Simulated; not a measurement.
# ZrB2 with a B vacancy: unfolded bands

Aim: the bands of ZrB2 with a B vacancy unfolded onto the small cell's zone, to see what the defect does to them.

Program: an electronic-structure code. Level of theory: DFT, PBE, plane-wave PAW, default files, scalar-relativistic. Results are calculated unless marked as measured.

### Step 1. The host crystal

It takes space group P6/mmm (No. 191, hexagonal). The conventional cell has a = 3.170 Å, b = 3.170 Å, c = 3.533 Å, α = 90.00°, β = 90.00°, γ = 120.00°. Nearest to Zr lie 12 B at 2.54 Å. Nearest to B lie 3 B at 1.83 Å and 6 Zr at 2.54 Å. Farther neighbours are not listed.

### Step 2. The host crystal

The perfect host is the reference for the supercell.

input.yaml

```yaml
crystal:
  lattice:
    - [3.17, 0.0, 0.0]
    - [-1.585, 2.74530053, 0.0]
    - [0.0, 0.0, 3.533]
  atoms:
    - { symbol: Zr, position: [0.0, 0.0, 0.0] }
    - { symbol: B, position: [0.6666666667, 0.3333333333, 0.5] }
    - { symbol: B, position: [0.3333333333, 0.6666666667, 0.5] }
kpoints:
  mp_grid: { grid: [18, 18, 12] }
  band_path:
    path:
      - [0.0, 0.0, 0.0]
      - [0.5, 0.0, 0.0]
      - [0.333333, 0.333333, 0.0]
      - [0.0, 0.0, 0.0]
      - [0.0, 0.0, 0.5]
      - [0.5, 0.0, 0.5]
      - [0.333333, 0.333333, 0.5]
    npoints: 11
scf:
  occupations: { method: fermi_dirac, width: 0.05 }
  n_extra_bands: 12
hamiltonian:
  xc: pbe
  pseudopotentials: { kind: paw }
output:
  forces: true
  stress: true
  dos:
    projected: true
    de: 0.05
    e_range: [-30, 12]
    nscf_kmesh: { grid: [24, 24, 16] }
  fatbands: true
```

Command:

```sh
$ dft run input.yaml --threads 2 --pin off --max-ram 6144MiB --backend cpu --events-out ev --progress --plain --runs-dir out
```

Numbers of over 12 decimals in the logs are rounded to 6 here.

Log:

```text
scf.n_extra_bands = 12 over 9 filled bands (N_el = 18.0): the run solves 21 bands
Engine: dft, aarch64-unknown-linux-gnu
Pseudopotentials: kind: paw
Pseudopotential: Zr, paw, valence charge 12, recommended cutoff 420 eV (normal), Zr.paw
Pseudopotential: B, paw, valence charge 3, recommended cutoff 420 eV (normal), B.paw
Functional definition: PBE
  parameter kappa = 0.804
  parameter beta = 0.066725
  exchange = pbe_x(kappa = kappa, mu = beta*pi^2/3)
  correlation = pbe_c(beta = beta)
Crystal: 3 atoms, lattice volume = 30.746 Å³
Basis set: ecut = 420 eV, 575 PW (Γ), exchange–correlation on 48×48×48 points (8 copies of the dense FFT grid, shifted against one another)
Bands: 21, of which v1, the nominal top of the filled ones, is band 9 counted from 1 (8 counted from 0)
Symmetry: 24 space group operations
Space group: P6/mmm (ITA 191), of the structure as read, at distance tolerance 3.1e-5 Å
k-points: 259 of 3888
Non-local potential: Zr, projectors of the file, l = 0: 3, l = 1: 2, l = 2: 2, l = 3: 2
Non-local potential: B, projectors of the file, l = 0: 2, l = 1: 2, l = 2: 1
PAW form: soft (Blöchl's): semilocal exchange-correlation on the pseudo side does not see the compensation charge
PAW one-centre angular grid: Zr, 590 points (default); XC on 64 Gauss nodes
PAW one-centre angular grid: B, 110 points (default); XC on 64 Gauss nodes
Initial density: superposition of atomic densities (neutral atoms: chi_scale 0, normalization atom), corrected by the library's trained network
Initial wavefunctions: pseudopotential atomic-orbital guess
Functional: x = pbe(κ = 0.804, μ = 0.219515), c = pbe(β = 0.066725)
SCF iter   1: F=—  HF=-4498.722532 eV  |F-HF|=—  |Δ(HF+E_count)|=         —  Δρ=1.61e-3  dr2=8.25e-4  ethr=1.77e-3  ⟨swp⟩=5.1  Hψ=25079  notcnv=0  defer=467
preconditioner: auto → none  [metal: Δε(μ)=0.082 eV  Ē_g=14.454 eV  σ=0.050 eV  W_gap=0.36  n_scr=8 (ndim 8)  ℏωp=21.2 eV  f_vac=0.000  D(μ)=0.23/eV (n_scr^D=0)  sad-step TF]
SCF iter   2: F=—  HF=-4498.722327 eV  |F-HF|=—  |Δ(HF+E_count)|=   2.05e-4  Δρ=9.57e-4  dr2=3.72e-4  ethr=4.59e-6  ⟨swp⟩=1.9  Hψ=8333  notcnv=0  defer=733
SCF iter   3: F=—  HF=-4498.722292 eV  |F-HF|=—  |Δ(HF+E_count)|=   3.59e-5  Δρ=2.88e-4  dr2=3.28e-5  ethr=2.07e-6  ⟨swp⟩=1.5  Hψ=4755  notcnv=0  defer=733
SCF iter   4: F=—  HF=-4498.722294 eV  |F-HF|=—  |Δ(HF+E_count)|=   2.48e-6  Δρ=1.04e-4  dr2=3.55e-6  ethr=1.82e-7  ⟨swp⟩=1.8  Hψ=5392  notcnv=0  defer=733
SCF iter   5: F=—  HF=-4498.722294 eV  |F-HF|=—  |Δ(HF+E_count)|=   1.61e-7  Δρ=2.78e-5  dr2=2.91e-7  ethr=1.97e-8  ⟨swp⟩=2.3  Hψ=5472  notcnv=0  defer=733
SCF iter   6: F=-4498.722294 eV  HF=-4498.722294 eV  |F-HF|=2.65e-8  |Δ(HF+E_count)|=   7.78e-8  Δρ=9.35e-6  dr2=3.65e-8  ethr=5.56e-10  ⟨swp⟩=7.6  Hψ=20802  notcnv=0
SCF 1 converged in 6 iterations: F = -4498.722294 eV  dr2 = 3.65e-8
  greatest PAW one-centre occupation: 0.996 electrons in one spin orbital (limit 2), on the Zr atom at site 0 (counted from 0), in its partial waves of l = 0
NSCF: frozen V_eff on 67 k-points
NSCF: frozen V_eff on 549 k-points
SCF converged after 6 iterations
Free energy (F): -4498.722294 eV
Harris-Foulkes:  -4498.722294 eV  (|F-HF|=2.65e-8)
Internal energy: -4498.720310 eV  (E = F + TS)
E sigma→0 (E₀):  -4498.721302 eV
Entropy (-TS):   -0.001984 eV (-0.661 meV/atom)
Fermi energy:    15.844181 eV
--- Per-component energies (eV) ---
  E_band       = -25.235125
  E_kinetic    = 435.191180
  E_local      = -556.529628  (includes V_loc(G=0)·N_el)
  E_nonlocal   = 100.569850
  E_hartree    = 176.086821
  E_xc         = -228.959589
  E_vxc        = -271.356390  (∫ρ·V_xc dr)
  E_paw        = -3110.894341  (= ΣΔE_a)
  E_vpaw       = -85.284219  (= ΣTr[D̂ρ^β])
  E_aug_tail   = 0.000017  (compensation charges beyond the density's cutoff)
  E_ewald      = -1314.184620
  E_smearing   = -0.001984  (= −TS)
  E_closure    = 0.000000  (closes the sum)
  Σ components = -4498.722294   (vs F -4498.722294, Δ=0.00e0)
--- Forces (eV/Å), atoms counted from 1 ---
  atom   1  Zr     0.00000000    -0.00000000     0.00000000
  atom   2  B      0.00000000     0.00000000     0.00000000
  atom   3  B     -0.00000000    -0.00000000     0.00000000
  max |Σ_I F_I| component: 7.40e-17 eV/Å
--- Stress (GPa, compression-positive) ---
        0.537834      -0.000000       0.000000
        0.000000       0.537834       0.000000
        0.000000       0.000000       1.209887
  P = ⅓ Tr σ = 0.7619 GPa (7.619 kbar)
--- Band table (eV; the first three rows and the last of 259) ---
  k-point 0: bands = [... 5 lower, 13.1636, 13.1636, 13.2123, 13.4470, 19.1919, 19.1919, 19.9686, 19.9686, ... 8 higher]
  k-point 1: bands = [... 5 lower, 12.4342, 13.2290, 13.2290, 14.1916, 18.6453, 18.6453, 19.7539, 19.7539, ... 8 higher]
  k-point 2: bands = [... 5 lower, 11.5191, 13.4223, 13.4223, 15.0298, 17.8116, 17.8116, 19.1854, 19.1854, ... 8 higher]
  k-point 258: bands = [... 5 lower, 7.0458, 10.8670, 13.1186, 13.1186, 19.8800, 21.8121, 21.8121, 22.3554, ... 8 higher]
```

Run time: 10 s. Hardware: 2 threads of Arm Neoverse V1, shared host; peak memory 0.42 GiB.

Numbers from this step:

```yaml
free_energy: -4498.7223 eV
energy_at_zero_smearing: -4498.7213 eV
smearing_term_ts: 0.001984 eV
fermi_energy: 15.84 eV
symmetry_operations: 24
pressure: 0.7619 GPa
zero_of_energy: Fermi level
share_of_occupied_states_in_no_projected_shell: 0.0019 of the occupied states in the window
dos_at_the_fermi_level: 0.2637 states/eV/cell
```

Electronic bands along the path, in eV, zero at the Fermi level; # counts the bands kept:

```csv
point,#2,#3,#4,#5,#6,#7,#8,#9
Γ,-2.67,-2.67,-2.62,-2.38,3.36,3.36,4.14,4.14
0.55 of the way,-5.54,-3.41,-2.81,-2.07,2.22,2.69,3.42,3.55
M,-8.55,-3.93,-3.10,-2.72,2.19,2.27,4.89,4.96
0.45 of the way,-8.40,-4.91,-3.63,-0.95,-0.35,3.26,4.49,5.32
K,-7.82,-6.95,-2.49,-2.49,1.53,1.53,3.11,8.47
0.45 of the way,-5.73,-4.12,-3.44,-0.90,0.96,1.25,4.55,5.95
Γ,-2.67,-2.67,-2.62,-2.38,3.36,3.36,4.14,4.14
0.45 of the way,-4.98,-2.19,-2.19,-0.18,1.44,1.44,2.81,2.81
A,-6.99,-1.00,-1.00,0.29,0.29,0.74,0.74,1.79
0.45 of the way,-5.65,-4.42,-3.37,-1.41,2.14,2.45,2.53,3.72
L,-7.03,-4.65,-4.16,-2.04,3.70,4.04,5.26,6.20
0.45 of the way,-7.51,-4.81,-3.67,-2.25,3.82,4.94,5.53,6.21
H,-8.78,-4.96,-2.71,-2.71,4.05,5.98,5.98,6.53
```

Of the projections kept (Zr s, Zr d, B s, B p, not projected), the largest for each band there; the rest of the weight can lie on other orbitals:

| point | #2 | #3 | #4 | #5 | #6 | #7 | #8 | #9 |
| --- | --- | --- | --- | --- | --- | --- | --- | --- |
| Γ | B p 0.62 | B p 0.62 | Zr d 0.87 | B p 0.94 | Zr d 1.00 | Zr d 1.00 | Zr d 0.62 | Zr d 0.62 |
| M | B s 0.59 | Zr d 0.52 | B p 0.98 | Zr d 0.87 | B p 0.95 | Zr d 0.98 | Zr d 0.94 | Zr d 0.74 |
| K | B p 0.42 | B p 0.73 | Zr d 0.54 | Zr d 0.54 | Zr d 0.78 | Zr d 0.78 | Zr d 0.80 | B p 0.53 |
| Γ | B p 0.62 | B p 0.62 | Zr d 0.87 | B p 0.94 | Zr d 1.00 | Zr d 1.00 | Zr d 0.62 | Zr d 0.62 |
| A | B p 0.59 | B p 0.99 | B p 0.99 | Zr d 0.71 | Zr d 0.71 | Zr d 0.99 | Zr d 0.99 | Zr d 0.86 |
| L | B p 0.67 | B p 0.71 | Zr d 0.62 | B p 0.91 | Zr d 0.87 | B s 0.61 | Zr d 1.00 | Zr d 0.60 |

Maxima picked by a test of local sharpness, so broad peaks and shoulders can be missing; peaks within 0.45 eV of a curve's cut are left out. Valence peaks, by row:

| photon energy (eV) | binding energy (eV) | height (% of the maximum within 13 eV) | main shell | its share (%) |
| --- | --- | --- | --- | --- |
| 21.2 | 9.85 | 24.8 | Zr 4d | 44.33 |
| 21.2 | 3.35 | 100 | Zr 4d | 50.55 |
| 21.2 | 2.45 | 89.41 | Zr 4d | 62.54 |
| 60 | 26.75 | 131.8 | Zr 4p | 96.52 |
| 60 | 10.05 | 59.29 | B 2s | 71.86 |
| 60 | 7.45 | 45.94 | B 2s | 52.43 |
| 60 | 3.35 | 100 | B 2p | 66.89 |
| 60 | 2.55 | 78.97 | B 2p | 59.8 |
| 100 | 26.75 | 81.92 | Zr 4p | 92.57 |
| 100 | 10.15 | 100 | B 2s | 84.86 |
| 100 | 7.55 | 67.88 | B 2s | 71.17 |
| 100 | 4.6 | 69.7 | B 2p | 61.99 |
| 100 | 3.35 | 87.82 | B 2p | 75.1 |
| 1487 | 26.75 | 1078 | Zr 4p | 99.78 |
| 1487 | 10.05 | 46.37 | Zr 4d | 37.83 |
| 1487 | 3.35 | 96.16 | Zr 4d | 86.81 |
| 1487 | 2.35 | 100 | Zr 4d | 93.57 |
| 5415 | 26.75 | 2541 | Zr 4p | 99.81 |
| 5415 | 10.65 | 91.18 | Zr 4s | 43.84 |
| 5415 | 5.45 | 100 | Zr 4s | 62.88 |
| 5415 | 4.8 | 96.44 | Zr 4s | 55.85 |
| 5415 | 3.55 | 93.71 | Zr 4d | 48.04 |
| 5415 | 2.4 | 71.8 | Zr 4d | 75.61 |

The spectra weight each projected shell by its atomic cross section (Dirac–Hartree–Slater) and angular factor, for linear light with the analyser at 0° from the polarisation. Broadening, on top of any smearing of the DOS itself: a Gaussian of 0.2 eV and a Lorentzian of 0.2 eV plus 0.08 times the binding energy (full widths), Fermi edge at 300 K. Curves are cut 10 eV under the photon energy, above any shell that the free atom's threshold puts out of reach, or at the lower edge of the window: 11.2 eV at 21.2 eV, 28.8 eV at 60 eV, 28.8 eV at 100 eV, 28.8 eV at 1486.7 eV and 28.8 eV at 5414.7 eV. Dipole terms alone, which is rough above 3 keV; no background, satellites or final-state effects.

How the area divides among the shells (%):

| shell | 21.2 eV | 60 eV | 100 eV | 1486.7 eV | 5414.7 eV |
| --- | --- | --- | --- | --- | --- |
| Zr 4s | 0.0 | 0.0 | 2.4 | 1.8 | 4.0 |
| Zr 4p | 0.0 | 40.0 | 24.4 | 85.8 | 91.1 |
| Zr 4d | 52.4 | 12.2 | 3.2 | 9.9 | 2.6 |
| B 2s | 6.3 | 20.9 | 42.2 | 1.6 | 0.9 |
| B 2p | 41.0 | 26.4 | 26.5 | 0.0 | 0.0 |

The DOS rests on a finite mesh, so a small value at the Fermi level is uncertain. At the Fermi level the DOS is 0.26 states/eV a cell, and on the broadened curves Zr 4d holds 73 % of the total there.

### Step 3. Relaxing the atoms

System of this step: Zr8B15. The cell holds 23 atoms: 8 Zr and 15 B. Its edges and angles: a = 6.529 Å, b = 6.529 Å, c = 7.258 Å, α = 105.3°, β = 74.7°, γ = 65.5°. It derives from ZrB2. How the cell was made: vacancy; removed: B. Nearest the centre at fractional (0.542, 0.292, 0.250): B18 at 1.83 Å, B16 at 1.83 Å, B21 at 1.83 Å, Zr3 at 2.54 Å, Zr4 at 2.54 Å, Zr7 at 2.54 Å, Zr8 at 2.54 Å, Zr6 at 2.54 Å.

Atoms near a foreign or missing neighbour move off the ideal sites, so they are relaxed first.

input.yaml

```yaml
crystal:
  lattice:
    - [-4.755, 2.74530053, 3.533]
    - [-4.755, 2.74530053, -3.533]
    - [-3.17, -5.49060106, 3.533]
  atoms:
    - { symbol: Zr, position: [0.875, 0.625, 0.75] }
    - { symbol: Zr, position: [0.375, 0.125, 0.75] }
    - { symbol: Zr, position: [0.25, 0.75, 0.5] }
    - { symbol: Zr, position: [0.75, 0.25, 0.5] }
    - { symbol: Zr, position: [0.625, 0.875, 0.25] }
    - { symbol: Zr, position: [0.125, 0.375, 0.25] }
    - { symbol: Zr, position: [0.5, 0.5, 0.0] }
    - { symbol: Zr, position: [0.0, 0.0, 0.0] }
    - { symbol: B, position: [0.1666666666, 0.1666666666, 0.5] }
    - { symbol: B, position: [0.6666666666, 0.6666666667, 0.5] }
    - { symbol: B, position: [0.0416666666, 0.7916666667, 0.25] }
    - { symbol: B, position: [0.9166666666, 0.4166666667, 0.0] }
    - { symbol: B, position: [0.4166666666, 0.9166666667, 0.0] }
    - { symbol: B, position: [0.7916666666, 0.0416666667, 0.75] }
    - { symbol: B, position: [0.2916666666, 0.5416666666, 0.75] }
    - { symbol: B, position: [0.3333333334, 0.3333333333, 0.5] }
    - { symbol: B, position: [0.8333333334, 0.8333333334, 0.5] }
    - { symbol: B, position: [0.7083333333, 0.4583333334, 0.25] }
    - { symbol: B, position: [0.2083333334, 0.9583333334, 0.25] }
    - { symbol: B, position: [0.0833333334, 0.5833333333, 0.0] }
    - { symbol: B, position: [0.5833333333, 0.0833333333, 0.0] }
    - { symbol: B, position: [0.9583333334, 0.2083333333, 0.75] }
    - { symbol: B, position: [0.4583333334, 0.7083333334, 0.75] }
kpoints:
  mp_grid: { grid: [6, 6, 6] }
scf:
  occupations: { method: fermi_dirac, width: 0.05 }
  n_extra_bands: 24
hamiltonian:
  xc: pbe
  pseudopotentials: { kind: paw }
output:
  forces: true
relax:
  f_tol: 0.04
  max_steps: 40
```

Log:

```text
[...]
Crystal: 23 atoms, lattice volume = 245.970 Å³
Basis set: ecut = 420 eV, 4793 PW (Γ), exchange–correlation on 90×90×100 points (8 copies of the dense FFT grid, shifted against one another)
Bands: 95, of which v1, the nominal top of the filled ones, is band 71 counted from 1 (70 counted from 0)
Symmetry: 4 space group operations
[...]
k-points: 46 of 216 (time reversal used)
[...]
SCF iter   1: F=—  HF=-35830.120417 eV  |F-HF|=—  |Δ(HF+E_count)|=         —  Δρ=3.37e-3  dr2=4.24e-2  ethr=1.77e-3  ⟨swp⟩=4.5  Hψ=16257  notcnv=0  defer=442
[...]
SCF iter   6: F=-35830.107735 eV  HF=-35830.107735 eV  |F-HF|=8.96e-9  |Δ(HF+E_count)|=   4.96e-8  Δρ=3.48e-6  dr2=3.57e-8  ethr=5.58e-10  ⟨swp⟩=1.8  Hψ=10142  notcnv=0
SCF 1 converged in 6 iterations: F = -35830.107735 eV  dr2 = 3.57e-8
[...]
relax step   1: F+E_penalty+E_count = -35830.10773512 eV  Δ(F+E_penalty+E_count) = +0.000e0 eV  max|allowed force component| = 1.291e0 eV/Å  Δτ_max = 0.0000 Å  (6 SCF iters, dr2 threshold 4.00e-5 eV, accepted)
[...]
iter 1 solved again at ethr=2.20e-4 eV; its pass at ethr=3.10e-3 eV (dr2=3.10e-1 eV) is discarded
[...]
SCF iter   5: F=-35830.324068 eV  HF=-35830.324071 eV  |F-HF|=2.40e-6  |Δ(HF+E_count)|=   1.75e-5  Δρ=3.91e-5  dr2=6.03e-6  ethr=7.09e-8  ⟨swp⟩=2.7  Hψ=12603  notcnv=0
SCF 2 converged in 5 iterations: F = -35830.324068 eV  dr2 = 6.03e-6
[...]
relax step   2: F+E_penalty+E_count = -35830.32406814 eV  Δ(F+E_penalty+E_count) = -2.163e-1 eV  max|allowed force component| = 5.770e-1 eV/Å  Δτ_max = 0.1665 Å  (5 SCF iters, dr2 threshold 1.00e-4 eV, accepted)
SCF iter   1: F=—  HF=-35830.385177 eV  |F-HF|=—  |Δ(HF+E_count)|=         —  Δρ=2.48e-3  dr2=5.20e-2  ethr=1.59e-4  ⟨swp⟩=3.0  Hψ=7988  notcnv=0  defer=680
[...]
SCF iter   5: F=-35830.374961 eV  HF=-35830.374961 eV  |F-HF|=1.66e-7  |Δ(HF+E_count)|=   1.25e-6  Δρ=8.92e-6  dr2=3.27e-7  ethr=5.53e-9  ⟨swp⟩=3.1  Hψ=11071  notcnv=0
SCF 3 converged in 5 iterations: F = -35830.374961 eV  dr2 = 3.27e-7
relax step   3: F+E_penalty+E_count = -35830.37496085 eV  Δ(F+E_penalty+E_count) = -5.089e-2 eV  max|allowed force component| = 2.609e-1 eV/Å  Δτ_max = 0.0312 Å  (5 SCF iters, dr2 threshold 2.08e-5 eV, accepted)
[...]
relax step   4: F+E_penalty+E_count = -35830.38248922 eV  Δ(F+E_penalty+E_count) = -7.528e-3 eV  max|allowed force component| = 1.721e-1 eV/Å  Δτ_max = 0.0238 Å  (4 SCF iters, dr2 threshold 1.36e-5 eV, accepted)
[...]
relax step   5: F+E_penalty+E_count = -35830.38605281 eV  Δ(F+E_penalty+E_count) = -3.564e-3 eV  max|allowed force component| = 1.252e-2 eV/Å  Δτ_max = 0.0104 Å  (4 SCF iters, dr2 threshold 6.06e-6 eV, accepted)
[...]
SCF iter   3: F=-35830.386053 eV  HF=-35830.386053 eV  |F-HF|=6.23e-9  |Δ(HF+E_count)|=   6.75e-8  Δρ=1.52e-6  dr2=1.24e-8  ethr=7.09e-11  ⟨swp⟩=2.8  Hψ=13286  notcnv=0
SCF 6 converged in 3 iterations: F = -35830.386053 eV  dr2 = 1.24e-8
relax step   6: F+E_penalty+E_count = -35830.38605305 eV  Δ(F+E_penalty+E_count) = -2.378e-7 eV  max|allowed force component| = 1.252e-2 eV/Å  Δτ_max = 0.0000 Å  (3 SCF iters, accepted)
SCF converged after 3 iterations
Free energy (F): -35830.386053 eV
[...]
Internal energy: -35830.345310 eV  (E = F + TS)
E sigma→0 (E₀):  -35830.365682 eV
Entropy (-TS):   -0.040743 eV (-1.771 meV/atom)
Fermi energy:    14.921436 eV
[...]
--- Forces (eV/Å), atoms counted from 1 ---
  atom   1  Zr    -0.00619953     0.00357930     0.00000000
  atom   2  Zr    -0.00619953     0.00357930     0.00000000
  atom   3  Zr     0.00842488     0.00418332     0.00764355
  atom   4  Zr     0.00842488     0.00418332    -0.00764355
  atom   5  Zr    -0.00427035     0.00246549    -0.00260257
  atom   6  Zr    -0.00427035     0.00246549     0.00260257
  atom   7  Zr     0.00058958    -0.00938782     0.00764355
  atom   8  Zr     0.00058958    -0.00938782    -0.00764355
  atom   9  B     -0.00004719     0.00934211    -0.00000000
  atom  10  B      0.00443605    -0.00632984    -0.00000000
  atom  11  B     -0.00212330     0.00122588    -0.00000000
  atom  12  B      0.00769983    -0.00067682    -0.00000000
  atom  13  B     -0.00811410    -0.00463019    -0.00000000
  atom  14  B     -0.00324263     0.01252249    -0.00000000
  atom  15  B     -0.01246611    -0.00345305    -0.00000000
  atom  16  B      0.00865718    -0.00154995     0.00000000
  atom  17  B     -0.00140698    -0.00080509     0.00000000
  atom  18  B     -0.00052144     0.00030105    -0.00000000
  atom  19  B     -0.00825472     0.00476587     0.00000000
  atom  20  B     -0.00000626     0.00162103     0.00000000
  atom  21  B      0.00567089    -0.00672236     0.00000000
  atom  22  B      0.00230623    -0.01058967     0.00000000
  atom  23  B      0.01032404     0.00329758     0.00000000
  max |Σ_I F_I| component: 6.50e-7 eV/Å
--- Relaxed structure (6 steps of the walk, 6 accepted, 0 SCFs on fresh bases) ---
  F+E_penalty+E_count = -35830.38605305 eV   max|allowed force component| = 1.252e-2 eV/Å
  atoms:
    - { symbol: Zr, position: [0.873940, 0.623940, 0.750000] }
    - { symbol: Zr, position: [0.373940, 0.123940, 0.75] }
    - { symbol: Zr, position: [0.253985, 0.746742, 0.499826] }
    - { symbol: Zr, position: [0.746916, 0.253810, 0.499826] }
    - { symbol: Zr, position: [0.623723, 0.878379, 0.250000] }
    - { symbol: Zr, position: [0.128379, 0.373723, 0.250000] }
    - { symbol: Zr, position: [0.503810, 0.496916, 0.000174222] }
    - { symbol: Zr, position: [-0.00325794, 0.00398461, 0.000174222] }
    - { symbol: B, position: [0.164416, 0.165325, 0.500909] }
    - { symbol: B, position: [0.669629, 0.668838, 0.499209] }
    - { symbol: B, position: [0.042103, 0.792103, 0.250000] }
    - { symbol: B, position: [0.918838, 0.419629, 0.000791267] }
    - { symbol: B, position: [0.415325, 0.914416, -0.000908555] }
    - { symbol: B, position: [0.791180, 0.039718, 0.748538] }
    - { symbol: B, position: [0.289718, 0.541180, 0.751462] }
    - { symbol: B, position: [0.319065, 0.335168, 0.516103] }
    - { symbol: B, position: [0.835555, 0.834830, 0.499275] }
    - { symbol: B, position: [0.720727, 0.470727, 0.250000] }
    - { symbol: B, position: [0.208536, 0.958536, 0.250000] }
    - { symbol: B, position: [0.084830, 0.585555, 0.000724788] }
    - { symbol: B, position: [0.585168, 0.069065, -0.016103] }
    - { symbol: B, position: [0.956361, 0.205445, 0.749084] }
    - { symbol: B, position: [0.455445, 0.706361, 0.750916] }
```

Elapsed: 3.4 min, on 2 threads; peak memory 1.1 GiB; 6.8 min of CPU time.

This run has no spin polarisation although its electron count is odd.

Relaxation path:

| step | energy less that of the first step (eV) | largest force component (eV/Å) |
| --- | --- | --- |
| 1 | 0.0000 | 1.2914 |
| 2 | -0.2163 | 0.5770 |
| 3 | -0.2672 | 0.2609 |
| 4 | -0.2748 | 0.1721 |
| 5 | -0.2783 | 0.0125 |
| 6 | -0.2783 | 0.0125 |

The run keeps the 4 symmetry operations that it works with, so distortions that break them were not tested.

The atoms that moved most (Å):

| atom | dx | dy | dz | length |
| --- | --- | --- | --- | --- |
| B18 | -0.118 | 0.068 | 0.000 | 0.136 |
| B16 | 0.008 | -0.123 | 0.000 | 0.123 |
| B21 | 0.110 | 0.054 | 0.000 | 0.123 |
| B12 | -0.027 | 0.010 | 0.000 | 0.029 |
| B10 | -0.022 | 0.018 | 0.000 | 0.029 |
| B23 | 0.020 | -0.018 | 0.000 | 0.027 |
| B22 | 0.026 | -0.008 | 0.000 | 0.027 |
| Zr4 | -0.003 | 0.003 | -0.025 | 0.025 |

This step gave:

```yaml
free_energy: -35830.3861 eV
energy_at_zero_smearing: -35830.3657 eV
smearing_term_ts: 0.04074 eV
fermi_energy: 14.92 eV
symmetry_operations: 4
```

The relaxation ends 12 meV an atom lower, with a largest force component of 0.013 eV/Å.

(Continued in part 2 of 3.)

[Logs are printed without paths, hosts, clocks, repeated set-up lines and the standing remarks that a program may print on its own settings, such as how far it seeks lower states.]

[Hosts, paths, dates, database ids (printed as entryN), source tags and the programs' standing remarks are cut or masked in the printed files.]

[Maps of the electrostatic potential energy from the program leave out the sawtooth potential of an applied field or a dipole correction, so their vacuum need not be flat; work functions include it.]
